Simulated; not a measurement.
# SrAs2Pt2 (P4/nmm): lattice stability ahead of a resistivity run, part 2 of 2

Question: is the lattice of SrAs2Pt2 (P4/nmm) stable, and if so, what are its coupling constant and resistivity?

DFT PBEsol, scalar-relativistic, plane waves, PAW; PAW set soft_1.

So far. Step 2 (Relaxation): The largest force is now 0.0019 eV/Å and the largest stress component 0.0075 GPa. Step 3 (Tight relaxation): The largest force is now 3.8e-4 eV/Å and the largest stress component 0.0022 GPa, small enough for phonons. The relaxed cell has a = 4.471, c = 9.802 Å (conventional setting).

### 4. Phonons by linear response: q 2×2×1, k 4×4×2

Before any scattering is computed, the phonons show whether the structure is a minimum.

Input file input.yaml:

```yaml
crystal:
  lattice:
    - [4.4709690861, 0.0, 0.0]
    - [0.0, 4.4709690861, 0.0]
    - [0.0, 0.0, 9.8023118517]
  atoms:
    - { symbol: Sr, position: [0.0, 0.5, 0.2517665726] }
    - { symbol: Sr, position: [0.5, 0.0, 0.7482334274] }
    - { symbol: As, position: [0.0, 0.5, 0.8710080859] }
    - { symbol: As, position: [0.5, 0.0, 0.1289919141] }
    - { symbol: As, position: [0.5, 0.5, 0.5] }
    - { symbol: As, position: [0.0, 0.0, 0.5] }
    - { symbol: Pt, position: [0.5, 0.5, 0.0] }
    - { symbol: Pt, position: [0.0, 0.0, 0.0] }
    - { symbol: Pt, position: [0.0, 0.5, 0.6180217196] }
    - { symbol: Pt, position: [0.5, 0.0, 0.3819782804] }
kpoints:
  mp_grid: { grid: [4, 4, 2] }
hamiltonian:
  xc: pbesol
  pseudopotentials: { kind: paw, paw: { folder: soft_1 }, xc_functional: pbe }
scf:
  occupations: { method: methfessel_paxton, width: 0.2 }
output:
  eigenvalues: true
phonons:
  method: dfpt
  qmesh: [2, 2, 1]
  temperatures: { t_max: 1000, t_step: 50 }
  qpath:
    path:
      - [[0.0, 0.0, 0.0], [0.0, 0.5, 0.0], [0.5, 0.5, 0.0], [0.0, 0.0, 0.0], [0.0, 0.0, 0.5], [0.0, 0.5, 0.5], [0.5, 0.5, 0.5], [0.0, 0.0, 0.5]]
      - [[0.0, 0.5, 0.0], [0.0, 0.5, 0.5]]
      - [[0.5, 0.5, 0.0], [0.5, 0.5, 0.5]]
    npoints: 10
```

On the command line:

```bash
dft run input.yaml --threads 8 --pin off --max-ram 20480MiB --backend cpu --events-out ev --progress --plain --runs-dir out
```

Numbers of over 12 decimals in the logs are rounded to 6 here.

Output:

```text
[...]
Crystal: 10 atoms, lattice volume = 195.944 Å³
Basis set: ecut = 420 eV, 3873 PW (Γ), exchange–correlation on 60×60×144 points (8 copies of the dense FFT grid, shifted against one another)
Bands: 92, of which v1, the nominal top of the filled ones, is band 76 counted from 1 (75 counted from 0)
Symmetry: 16 space group operations
k-points: 12 of 32
[...]
SCF iter   1: F=—  HF=-75798.136259 eV  |F-HF|=—  |Δ(HF+E_count)|=         —  Δρ=1.41e-1  dr2=8.63e1  ethr=3.10e-3  ⟨swp⟩=8.3  Hψ=4952  notcnv=0
[...]
SCF iter  16: F=-75785.995825 eV  HF=-75785.995825 eV  |F-HF|=0.00e0  |Δ(HF+E_count)|=    0.00e0  S|Δr|=    0.00e0  Δρ=2.21e-8  dr2=1.65e-12  ethr=1.00e-12  ⟨swp⟩=14.9  Hψ=6544  notcnv=0
SCF 1 converged in 16 iterations: F = -75785.995825 eV  dr2 = 1.65e-12
[...]
phonons: the bands overlap, so this run is a metal and interpolates without the dipole-dipole term. If the crystal is really an insulator or semiconductor, its LO-TO splitting is missing
NSCF: frozen V_eff on 12 k-points
[...]
DFPT response loops at q = (0, 0, 0) (fractional): preconditioner auto → Kerker (q_TF=auto, 2.615 Å⁻¹) (partly filled bands, converged f_vac=0.000); β = 1.00, the filter's whole step (`scf.mixing.beta` (0.50) is not read by the response loops under this deck's `scf.mixing.preconditioner`; to damp them name `kerker` or `kerker_dos`, under which they read `scf.mixing.beta`, and type it under 1.00, their step now; both keys bind the ground state too); Anderson in place of MSR1; while a model of the screening serves, it and β = 1 on shorter waves in the place of filter and β
[...]
SCF converged after 16 iterations
Stability not checked: this state was not tested for a lower state beside it, because cold or Methfessel-Paxton smearing, or corrected tetrahedra, fill the levels in a way that the test cannot read (fill_not_monotonic; see scf.lower_state_search)
Free energy (F): -75785.995825 eV
[...]
Internal energy: -75785.991567 eV  (E = F + TS)
E sigma→0 (E₀):  -75785.994760 eV
Entropy (-TS):   -0.004258 eV (-0.426 meV/atom)
Fermi energy:    14.714262 eV
[...]
--- Band table (eV; the first three rows and the last of 12) ---
  k-point 0: bands = [... 72 lower, 13.6321, 13.7126, 15.5034, 15.6337, 15.6337, 15.8759, 15.9372, 16.5214, ... 12 higher]
  k-point 1: bands = [... 72 lower, 13.7126, 14.2062, 14.3351, 15.7971, 16.2509, 16.3879, 16.3879, 16.3888, ... 12 higher]
  k-point 2: bands = [... 72 lower, 13.5636, 14.3693, 14.7731, 15.0339, 15.2455, 16.0960, 16.2039, 16.7524, ... 12 higher]
  k-point 11: bands = [... 72 lower, 12.7953, 12.7953, 13.5569, 13.5569, 13.9236, 13.9236, 17.7845, 17.7845, ... 12 higher]
--- Phonons (Γ-DFPT): 10 representative perturbations + reference (Σ response iterations 52) ---
  ASR residual: 3.930e-5 → 0.000e0 eV/Å²; symmetrization residual: 2.124e-5 eV/Å²
  ASR residual per site (eV/Å²): 3.93e-5 3.93e-5 1.93e-5 1.93e-5 3.35e-5 3.35e-5 8.78e-6 8.78e-6 1.02e-5 1.02e-5
  Γ frequencies (cm⁻¹): -54.51 -54.51 0.00 0.00 0.00 51.31 51.31 67.19 67.19 78.23 93.79 99.97 99.97 107.86 107.86 111.78 123.72 125.28 160.71 160.71 162.42 172.59 172.59 192.39 192.39 198.74 211.01 213.05 219.40 219.40
--- Phonons (arbitrary-q DFPT): 3 irreducible q on the 2×2×1 mesh ---
  q = [0.0000, 0.0000, 0.0000] (star 1, of the zone-centre solve; hermiticity 3.85e-6, symmetrization 9.13e-12): -54.51 -54.51 -0.00 -0.00 0.00 51.31 51.31 67.19 67.19 78.23 93.79 99.97 99.97 107.86 107.86 111.78 123.72 125.28 160.71 160.71 162.42 172.59 172.59 192.39 192.39 198.74 211.01 213.05 219.40 219.40
  q = [0.0000, -0.5000, 0.0000] (star 2, 15 solved perturbations in 270 linear systems a pass and spin channel, the states on 18 of 32 k-point pairs; hermiticity 4.20e-6, symmetrization 7.27e-13): -48.12 -48.12 -17.05 -17.05 65.54 65.54 67.59 67.59 68.45 68.45 105.85 105.85 106.16 106.16 113.55 113.55 118.58 118.58 155.24 155.24 162.11 162.11 188.72 188.72 203.59 203.59 208.95 208.95 210.96 210.96
[...]
sum rule: each row above includes the acoustic sum rule's correction from the zone centre's row sums; it moved no ω² by more than (0.35 cm⁻¹)²
  mesh force constants: q→R imaginary residual 1.12e-17; ASR residual 3.930e-5 → 0.000e0 eV/Å²; symmetrization residual 8.882e-15 eV/Å²
  interpolated dispersion: 93 rows × 30 modes
  density of states and harmonic sums: on the 14×14×7 q-mesh, interpolated from the force constants of a 2×2×1 supercell (no non-analytic term)
  largest difference from the sums on the solved wave vectors: F 3.18e-1 eV, S 4.13e-4 and C_V 9.49e-5 eV/K
  zero-point energy: 0.219457 eV/cell   skipped modes (ω ≤ 0): 379, of them read as no rigid motion or as one in doubt: 376 (2.647e0 modes/cell left out, lowest -55.55 cm⁻¹)   left out of the sums: 8.83e-2 of the cell's modes: C_V's classical limit lies that fraction below 3 k_B per atom; for a crystal, a wire or a layer, F and S can be off by more, and a phonons.interpolated_qmesh denser along its periods is the remedy for the sampling
```

It took 4.6 min on 8 threads of Arm Neoverse V1, shared host; peak memory 5.1 GiB; 33 min of CPU time.

The column dr2 measures how far the density is from self-consistency, as an energy; F and HF (Harris–Foulkes) agree once it is small.

Numbers from this step:

```
share of imaginary modes in the plain interpolation between solved wavevectors : 0.0868
highest frequency, solved or plainly interpolated                              : 233 cm⁻¹
```

Solved on the 2×2×1 mesh alone; all other wavevectors are interpolated, and an axis with one point has no dispersion of its own. Phonon branches along the path, in cm⁻¹:

```csv
point,branch 1,branch 2,branch 3,branch 4,branch 27,branch 28,branch 29,branch 30
Γ,-54,-54,0,0,211,213,219,219
halfway,-56,-49,-17,38,210,211,214,218
X,-48,-48,-17,-17,209,209,211,211
halfway,-37,-37,18,18,203,203,226,226
M,-33,-33,39,39,197,197,233,233
halfway,-49,-44,21,37,206,207,214,227
Γ,-54,-54,0,0,211,213,219,219
halfway,-54,-54,18,18,206,218,219,219
Z,-54,-54,34,34,204,219,219,220
halfway,-56,-48,-8,32,206,214,216,218
R,-48,-48,-17,-17,209,209,211,211
halfway,-38,-38,18,18,203,203,226,226
A,-31,-31,39,39,197,197,233,233
halfway,-48,-44,-22,39,203,210,214,227
Z,-54,-54,34,34,204,219,219,220
jump to X,-48,-48,-17,-17,209,209,211,211
halfway,-48,-48,-17,-17,209,209,211,211
R,-48,-48,-17,-17,209,209,211,211
jump to M,-33,-33,39,39,197,197,233,233
halfway,-32,-32,39,39,197,197,233,233
A,-31,-31,39,39,197,197,233,233
```

Among the solved wavevectors the lowest mode, translations apart, is -54.5 cm⁻¹, imaginary.

### 5. Phonons by linear response: q 2×2×1, k 6×6×2

An imaginary mode on so few k-points may come from the sampling, so the phonons are repeated with another k mesh.

input.yaml, as its differences from that of step 4:

```diff
@@ -17,3 +17,3 @@
 kpoints:
-  mp_grid: { grid: [4, 4, 2] }
+  mp_grid: { grid: [6, 6, 2] }
 hamiltonian:
```

The mesh is denser.

Output:

```text
[...]
Crystal: 10 atoms, lattice volume = 195.944 Å³
Basis set: ecut = 420 eV, 3873 PW (Γ), exchange–correlation on 60×60×144 points (8 copies of the dense FFT grid, shifted against one another)
Bands: 92, of which v1, the nominal top of the filled ones, is band 76 counted from 1 (75 counted from 0)
Symmetry: 16 space group operations
k-points: 20 of 72
[...]
SCF iter   1: F=—  HF=-75798.194097 eV  |F-HF|=—  |Δ(HF+E_count)|=         —  Δρ=1.40e-1  dr2=8.58e1  ethr=3.10e-3  ⟨swp⟩=7.9  Hψ=8110  notcnv=0
[...]
SCF iter  15: F=-75785.912215 eV  HF=-75785.912215 eV  |F-HF|=1.46e-11  |Δ(HF+E_count)|=  2.91e-11  S|Δr|=    0.00e0  Δρ=4.26e-8  dr2=4.93e-12  ethr=1.00e-12  ⟨swp⟩=15.8  Hψ=11453  notcnv=0
SCF 1 converged in 15 iterations: F = -75785.912215 eV  dr2 = 4.93e-12
[...]
SCF converged after 15 iterations
[...]
Free energy (F): -75785.912215 eV
[...]
Internal energy: -75785.904291 eV  (E = F + TS)
E sigma→0 (E₀):  -75785.910234 eV
Entropy (-TS):   -0.007924 eV (-0.792 meV/atom)
Fermi energy:    14.673103 eV
[...]
--- Band table (eV; the first three rows and the last of 20) ---
  k-point 0: bands = [... 72 lower, 13.6389, 13.6389, 15.4853, 15.6364, 15.6364, 15.8258, 15.9570, 16.5211, ... 12 higher]
  k-point 1: bands = [... 72 lower, 13.6231, 14.2005, 14.3134, 15.7591, 16.2623, 16.3984, 16.4159, 16.4159, ... 12 higher]
  k-point 2: bands = [... 72 lower, 14.1101, 14.2785, 14.3293, 15.3474, 15.4543, 16.3844, 16.4379, 16.5926, ... 12 higher]
  k-point 19: bands = [... 72 lower, 12.8084, 12.8084, 13.5344, 13.5344, 13.8427, 13.8427, 17.7758, 17.7758, ... 12 higher]
[...]
ASR residual: 4.333e-5 → 0.000e0 eV/Å²; symmetrization residual: 2.385e-5 eV/Å²
[...]
--- Phonons (arbitrary-q DFPT): 3 irreducible q on the 2×2×1 mesh ---
[...]
interpolated dispersion: 93 rows × 30 modes
[...]
```

Wall time 7.9 min (8 threads); peak memory 6.6 GiB; 56 min of CPU time.

Numbers from this step:

- share of imaginary modes in the plain interpolation between solved wavevectors: 0.0705
- highest frequency, solved or plainly interpolated: 233.9 cm⁻¹

Solved on the 2×2×1 mesh alone; all other wavevectors are interpolated, and an axis with one point has no dispersion of its own. Phonon branches along the path, in cm⁻¹:

```csv
point,branch 1,branch 2,branch 3,branch 4,branch 27,branch 28,branch 29,branch 30
Γ,-49,-49,0,0,212,218,218,219
halfway,-50,-40,-11,37,209,213,213,216
X,-42,-42,20,20,206,206,208,208
halfway,-20,-20,33,33,201,201,226,226
M,-8,-8,50,50,196,196,234,234
halfway,-37,-34,32,40,206,206,213,227
Γ,-49,-49,0,0,212,218,218,219
halfway,-49,-49,17,17,208,218,218,222
Z,-49,-49,32,32,206,218,218,224
halfway,-50,-40,10,38,206,212,216,217
R,-42,-42,18,18,206,206,208,208
halfway,-22,-22,32,32,201,201,226,226
A,-8,-8,50,50,196,196,234,234
halfway,-36,-34,19,43,201,211,213,226
Z,-49,-49,32,32,206,218,218,224
jump to X,-42,-42,20,20,206,206,208,208
halfway,-42,-42,20,20,206,206,208,208
R,-42,-42,18,18,206,206,208,208
jump to M,-8,-8,50,50,196,196,234,234
halfway,-8,-8,50,50,196,196,234,234
A,-8,-8,50,50,196,196,234,234
```

The modes has structure finer than the step of the table below, so its rows give means over 10 cm⁻¹, whole bins alone (the curve runs from -59.7 to 251 cm⁻¹). Peaks (cm⁻¹: height): As 69.1: 0.0388, 151.1: 0.273, 190.2: 0.179, 205.8: 0.171; Pt -48.0: 0.0681, 69.1: 0.294, 190.2: 0.0497; Sr 104.3: 0.263, 119.9: 0.184.

Phonopy on the run's constants, 13x13x7 mesh, Gaussian sigma 2.2 cm⁻¹. The modes by wavenumber; means over each step; values in 1/cm⁻¹/cell:

```csv
wavenumber (cm⁻¹),As,Pt,Sr
-50,0.00631,0.0397,1.3e-4
-40,0.00712,0.0493,3.5e-4
-30,0.00516,0.0374,4.7e-4
-20,0.00448,0.0310,5.8e-4
-10,0.00347,0.0217,5.1e-4
0,0.00123,0.00721,2.5e-4
10,0.00341,0.0200,9.3e-4
20,0.00576,0.0309,0.00194
30,0.00641,0.0400,0.00220
40,0.0105,0.0748,0.00330
50,0.0122,0.0648,0.00286
60,0.0196,0.109,0.00368
70,0.0306,0.239,0.0109
80,0.0107,0.103,0.00917
90,0.00533,0.0720,0.0114
100,0.0173,0.0715,0.147
110,0.0148,0.0369,0.191
120,0.0154,0.0139,0.144
130,0.00718,0.00304,0.0234
140,0.0112,8.5e-4,0.00166
150,0.192,0.0158,0.0148
160,0.170,0.0178,0.0106
170,0.0563,0.00736,0.00390
180,0.0367,0.00737,0.00248
190,0.140,0.0378,0.00592
200,0.137,0.0195,0.00150
210,0.131,0.0142,0.00177
220,0.0912,0.00953,0.00164
230,0.0457,0.00374,6.7e-4
240,0.00229,1.4e-4,3.2e-5
```

No LO-TO term; unit eigenvectors of the mass-weighted matrix. Modes at Γ, with each element's share of the kinetic energy (negative means imaginary):

```csv
mode,frequency (cm⁻¹),symmetry,Sr %,As %,Pt %
1,-49.2,Eg,0,14,85
2,-49.2,Eg,0,14,85
3,0.0,unnamed,14,24,62
4,0.0,unnamed,14,24,62
5,0.0,unnamed,14,24,62
6,49.5,Eu,0,19,81
7,49.5,Eu,0,19,81
8,65.5,Eg,4,12,84
9,65.5,Eg,4,12,84
10,71.6,B1g,0,0,100
11,96.7,A2u,0,6,94
12,99.4,Eg,91,6,3
13,99.4,Eg,91,6,3
14,103.9,A1g,0,6,94
15,105.9,Eu,74,6,20
16,105.9,Eu,74,6,20
17,122.2,unnamed,0,100,0
18,123.0,unnamed,99,1,0
19,124.8,A2u,75,4,21
20,151.7,Eu,12,77,12
21,151.7,Eu,12,77,12
22,165.7,Eg,3,82,15
23,165.7,Eg,3,82,15
24,189.7,A2u,10,72,18
25,191.4,Eu,0,74,25
26,191.4,Eu,0,74,25
27,211.7,A2u,1,94,5
28,218.4,unnamed,2,86,13
29,218.4,unnamed,2,86,13
30,218.8,unnamed,1,93,5
```

Displacements in mode 1 (-49.2 cm⁻¹), the largest set to 1:
```
Sr1  0.00 -0.07  0.00
Sr2  0.00  0.07  0.00
As3  0.00 -0.66  0.00
As4  0.00  0.66  0.00
As5  0.00  0.00  0.00
As6  0.00  0.00  0.00
Pt7  0.00  1.00  0.00
Pt8  0.00 -1.00  0.00
Pt9  0.00  0.04  0.00
Pt10 0.00 -0.04  0.00
```

Displacements in mode 15 (105.9 cm⁻¹), the largest set to 1:
```
Sr1  0.00  1.00  0.00
Sr2  0.00  1.00  0.00
As3  0.00  0.26  0.00
As4  0.00  0.26  0.00
As5  0.00 -0.16  0.00
As6  0.00 -0.16  0.00
Pt7  0.00 -0.27  0.00
Pt8  0.00 -0.27  0.00
Pt9  0.00 -0.22  0.00
Pt10 0.00 -0.22  0.00
```

Among the solved wavevectors the lowest mode, translations apart, is -49.2 cm⁻¹, imaginary.

### 6. What came out

- phonon run of the rows without a label of their own: PBEsol, q 2×2×1, k 6×6×2
- softest mode on the q mesh: -49.2 cm⁻¹ at q = (0, 0, 0)
- highest frequency, solved or plainly interpolated: 234 cm⁻¹

What this shows: The lattice is dynamically unstable at this level: a mode at q = (0, 0, 0) is imaginary, 49.2i cm⁻¹, so no harmonic coupling constant or resistivity is defined for this structure. These meshes are coarse, and single modes of a metal can move by tens of cm⁻¹ with the k mesh. Spin–orbit coupling, left out here, matters for Pt. The PAW files were made for PBE; under other functionals the run regenerates their frozen core.

[Logs are printed without paths, hosts, clocks, repeated set-up lines and the standing remarks that a program may print on its own settings, such as how far it seeks lower states.]

[Hosts, paths, dates, database ids (printed as entryN), source tags and the programs' standing remarks are cut or masked in the printed files.]
